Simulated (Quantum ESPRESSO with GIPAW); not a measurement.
# From a shielding tensor to span, skew and asymmetry: 19F in Cs2SiF6

A GIPAW calculation (PBEsol, plane-wave PAW, Quantum ESPRESSO with GIPAW in a patched development version; no macroscopic shape term) gives this shielding tensor, in ppm and Cartesian axes, for one F site of Cs2SiF6 (atom 4; bound to SiCs4; site symmetry 4mm):

```
    231.33        0.00        0.00
      0.00      231.33        0.00
      0.00        0.00      281.65
```

The cell is the Fm-3m form of a database entry, atoms relaxed, static and at 0 K, with no spin-orbit coupling beside its heavy atoms.

**Task.** Find the isotropic shielding, the principal values, span and skew, and the reduced anisotropy and asymmetry.

1. The isotropic value is a third of the trace: (231.33 + 231.33 + 281.65) / 3 = 248.1 ppm.

2. Line positions depend to first order on the symmetric part alone, (σ + σᵀ)/2, which here differs from the tensor by rounding at most. Less the isotropic value it is

```
    -16.77        0.00        0.00
      0.00      -16.77        0.00
      0.00        0.00       33.55
```

3. For this traceless matrix D, let p = tr(D²)/6 = 281.3 and q = det(D)/2 = 4719. With φ = arccos(q / p^(3/2)) / 3 = 0.00°, the eigenvalues are 2√p cos(φ + 120°·m): 33.5, -16.8 and -16.8. So σ11 = 231.3, σ22 = 231.3 and σ33 = 281.6 ppm.

4. Span Ω = σ33 − σ11 = 50.3 ppm. Skew κ = 3(σ_iso − σ22)/Ω = 1.00.

5. In the Haeberlen order, zz is the value farthest from σ_iso (281.6), yy the nearest (231.3). The reduced anisotropy is σ_zz − σ_iso = 33.5 ppm and η = (σ_yy − σ_xx)/(σ_zz − σ_iso) = 0.00. η = 0 and κ = ±1 follow from the axis through the site.

6. From the shielding alone, a static powder pattern of a rigid site is 50.3 ppm wide, with its peak 50.3 ppm from the most shielded edge; dipolar couplings among these abundant spins would blur it.

Measured cost of this study's runs, whether or not they are used above (PBEsol, Cs2SiF6, 9 atoms, k-mesh 3×3×3, cutoff 55 Ry), all on 4 MPI ranks of Arm Neoverse V2, shared host:

| program | run | wall time |
| --- | --- | --- |
| Quantum ESPRESSO's pw.x | SCF | 19 s |
| Quantum ESPRESSO's gipaw.x | NMR shieldings | 2 min |

Each time is that of one step. Some steps read the files of earlier runs, which need not all be listed here.

[Banner, clock, file and message-heading lines were taken out of the pw.x and gipaw.x logs.]

[Logs are printed without paths, hosts, clocks, repeated set-up lines and the standing remarks that a program may print on its own settings, such as how far it seeks lower states.]

[Hosts, paths, dates, database ids (printed as entryN), source tags and the programs' standing remarks are cut or masked in the printed files.]

[This study's Quantum ESPRESSO runs used a patched development version (8.0dev).]
